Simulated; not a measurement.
# MgSc2S4 (Fd-3m):V_Mg, thermodynamic levels from a 56-atom cell, part 2 of 2

Charge states of V_Mg in MgSc2S4 (Fd-3m), set against the band edges. Model: a cell of 56 host atoms with 1 Mg taken out.

Place-levels on PBEsol runs: charge-transition levels and formation energies with image-charge correction and potential alignment at the atomic sites.

So far. Step 3 (Placing the levels, PBEsol): Under PBEsol the gap is 1.46 eV, (+1/0) 0.00 (with band filling), (0/−1) 0.09, (−1/−2) 0.21 eV.

## Step 4: Effect of the sampling

The relaxations' own energies give the levels at their sampling, for comparison.

The input, levels.relax_mesh.yaml:

```yaml
host:
  run: host.relax.run
  levels_from: { run: edges.relax.run }
states: [qm2.relax.run, qm1_M1.relax.run, q0.relax.run, q0_M2.relax.run, qp1_M1.relax.run, qp1_M3.relax.run]
chemical_potentials:
  Mg:
    energy: -1912.053531
    dataset: "<sha256 of the dataset>"
```

Launch:

```bash
$ dft place-levels levels.relax_mesh.yaml -- --threads 4 --pin off --max-ram 14131MiB
```

Numbers of over 12 decimals in the logs are rounded to 6 here.

Log:

```text
(+1/0) 0.002 eV beneath the valence edge (-0.064 eV without the band-filling correction), in the valence band
(0/-1) 0.104 eV above the valence edge, 1.359 eV under the conduction edge
(-1/-2) 0.205 eV above the valence edge, 1.259 eV under the conduction edge
formation energy of charge +1: +5.290 eV with the Fermi level at the valence edge
formation energy of charge 0: +5.288 eV with the Fermi level at the valence edge
formation energy of charge -1: +5.392 eV with the Fermi level at the valence edge
formation energy of charge -2: +5.597 eV with the Fermi level at the valence edge
  edges by pbesol of host.levels_from (edges.relax.run), its mesh sampled to repeats of 37.41 Å (the valence edge +0.132 eV and the conduction edge -0.382 eV from those of the host's own run), gap 1.464 eV; the host is sampled to repeats of 14.96 Å
[... the lines on each state left out ...]
```

Elapsed: 0.19 s, on 4 threads of Arm Neoverse V2, shared host.

Levels between neighbouring charges, in eV above the valence top:

```tsv
	gap (eV)	(+1/0)	(0/−1)	(−1/−2)
one point at (¼, ¼, ¼)	1.46	0.00	0.10	0.20
a 2×2×2 shifted mesh	1.46	0.00	0.09	0.21
```

Going from one point at (¼, ¼, ¼) to a 2×2×2 shifted mesh moves the levels that carry no band-filling term by up to 0.01 eV and formation energies against the elements by up to 0.01 eV; band-filling terms, which differ between samplings, are in these energies.

## Step 5: Levels against the band edges, LDA

LDA on the same structure is run to see how far the result rests on the functional, though not on the errors that semilocal functionals share; the sampling changes too, to one point at (¼, ¼, ¼), so differences hold both changes.

The input, qm2.lda/input.yaml:

```yaml
crystal:
  checkpoint: "../qm2.relax.run"
  host: checkpoint
total_charge: -2
basis:
  ecutwfc: 420
  xc_grid: 2
hamiltonian:
  xc: lda
kpoints:
  mp_grid: { grid: [1, 1, 1], shift: [0.25, 0.25, 0.25] }
scf:
  occupations: { method: fermi_dirac, width: 0.01 }
  max_iter: 80
output:
  forces: true
  eigenvalues: true
  charged_corrections:
    epsilon: 6.61
    static_epsilon: 15.67
    defect_position: [0.25, 0.75, 0.75]
  eigenstates: { localisation: true }
  populations: true
checkpoint:
  write: "../qm2.lda.run"
  compress: false
  write_wavefunctions: false
  write_every: 100000
```

Elapsed: 25 s, on 4 threads; peak memory 1.8 GiB; 94 s of CPU time.

The input, levels.lda.yaml:

```yaml
host:
  run: host.lda.run
  levels_from: { run: edges.lda.run }
states: [qm2.lda.run, qm1_M1.lda.run, q0.lda.run, q0_M2.lda.run, qp1_M1.lda.run, qp1_M3.lda.run]
geometry_from:
  qm2.lda.run: qm2.relax.run
  qm1_M1.lda.run: qm1_M1.relax.run
  q0.lda.run: q0.relax.run
  q0_M2.lda.run: q0_M2.relax.run
  qp1_M1.lda.run: qp1_M1.relax.run
  qp1_M3.lda.run: qp1_M3.relax.run
  host.lda.run: host.relax.run
chemical_potentials:
  Mg:
    energy: -1901.605549
    dataset: "<sha256 of the dataset>"
```

Launch:

```bash
$ dft place-levels levels.lda.yaml -- --threads 4 --pin off --max-ram 14131MiB
```

Log:

```text
[...]
(0/-1) 0.082 eV above the valence edge, 1.282 eV under the conduction edge
(-1/-2) 0.201 eV above the valence edge, 1.163 eV under the conduction edge
formation energy of charge +1: +5.481 eV with the Fermi level at the valence edge
formation energy of charge 0: +5.481 eV with the Fermi level at the valence edge
formation energy of charge -1: +5.563 eV with the Fermi level at the valence edge
formation energy of charge -2: +5.764 eV with the Fermi level at the valence edge
  edges by lda of host.levels_from (edges.lda.run), its mesh sampled to repeats of 37.41 Å (the valence edge +0.135 eV and the conduction edge -0.388 eV from those of the host's own run), gap 1.364 eV; the host is sampled to repeats of 14.96 Å
[... the lines on each state left out ...]
```

Run time: 0.35 s. Hardware: 4 threads.

Under LDA the gap is 1.36 eV, (+1/0) 0.00 (with band filling), (0/−1) 0.08, (−1/−2) 0.20 eV.

## Step 6: A changed set-up

In this try the input is made faulty on purpose, to show what that does.

Another version of the file is tried.

levels.try0.yaml is levels.point.yaml with these lines changed:

```diff
+defect_position:
+  qm2.point.run: [0.5, 0.0, 0.0]
+  qm1_M1.point.run: [0.75, 0.25, 0.25]
+  qp1_M1.point.run: [0.75, 0.25, 0.25]
+  qp1_M3.point.run: [0.75, 0.25, 0.25]
```

Launch:

```bash
$ dft place-levels levels.try0.yaml -- --threads 4 --pin off --max-ram 14131MiB
```

Log:

```text
Error: states: the alignment at the far atoms does not stand for every charged run (states[0] (qm2.point.run): no potential alignment: what the cell's atoms and the host's sites leave over but for strayed atoms and the sites that these left (strays included: [...]
```

The job ended after 0.58 s (4 threads of Arm Neoverse V2, shared host).

The change: the charge placed away from the defect.

The command refused this file.

## Step 7: Side by side

Levels between neighbouring charges, in eV above each run's own valence top:

```tsv
	gap (eV)	(+1/0)	(0/−1)	(−1/−2)	CPU time a state at this stage (restarts are quicker than cold starts)
PBEsol, 2×2×2 shifted mesh	1.46	0.00	0.09	0.21	11 min
LDA on PBEsol structures, (¼, ¼, ¼)	1.36	0.00	0.08	0.20	3.8 min
```

## Step 8: What came out

```
gap of the host                                                             : 1.46 eV (PBEsol)
level (plus 1/0)                                                            : 0.00 eV above the valence top (-0.04 eV above the valence top without the band-filling term)
level (0/minus 1)                                                           : 0.09 eV above the valence top
level (minus 1/minus 2)                                                     : 0.21 eV above the valence top
lowest of the charges placed, just above the valence top (0.02 eV)          : 0
lowest of the charges placed, just below the conduction bottom (0.02 eV)    : −2
lowest formation energy at mid-gap of the charges run, elemental references : 4.13 eV
```

What this shows: Of the charges placed (−2, −1, 0 and +1), the lowest changes at 0.09 eV (0/−1) and 0.21 eV (−1/−2) above the valence top, in a gap of 1.46 eV. (0/−1) and (−1/−2) lie nearer to a band edge than the share of the finite-size correction in them (0.38 and 0.48 eV), and that correction holds for a localised charge alone. (0/−1) lies 0.09 eV from a band edge, less than the doubt on such levels. Charges below −2 were not placed, so these runs say nothing of levels that involve them. States placed: +1 at 1 μB and 3 μB; 0 at 2 μB and 0 μB; −1 at 1 μB; −2 at 0 μB. Other spin states or structures, where not listed, weren't placed. The program finds carriers beyond a band edge of the host and adds a band-filling term at charge +1 (-0.04 eV); steps to such a charge show no bound level, and a defect level inside a band would be read the same way. Going from one point at (¼, ¼, ¼) to a 2×2×2 shifted mesh moves the levels that carry no band-filling term by up to 0.01 eV and formation energies against the elements by up to 0.01 eV; band-filling terms, which differ between samplings, are in these energies. Limits: PBEsol makes the gap too small and tends to spread out bound carriers; force components of up to 0.11 eV/Å remain in a run at the final settings.

[Logs are printed without paths, hosts, clocks, repeated set-up lines and the standing remarks that a program may print on its own settings, such as how far it seeks lower states.]

[Hosts, paths, dates, database ids (printed as entryN), source tags and the programs' standing remarks are cut or masked in the printed files.]

[Where a table of states has a column of steps, it counts the stored structures, which are thinned; the runs took as many ionic steps or more.]

[A defect's name tells the site on which it was built; relaxed atoms can leave that site.]

[For some hosts the program warned that the k-mesh of the response run may be too coarse for force constants and the static dielectric constant; such warnings are not shown here.]
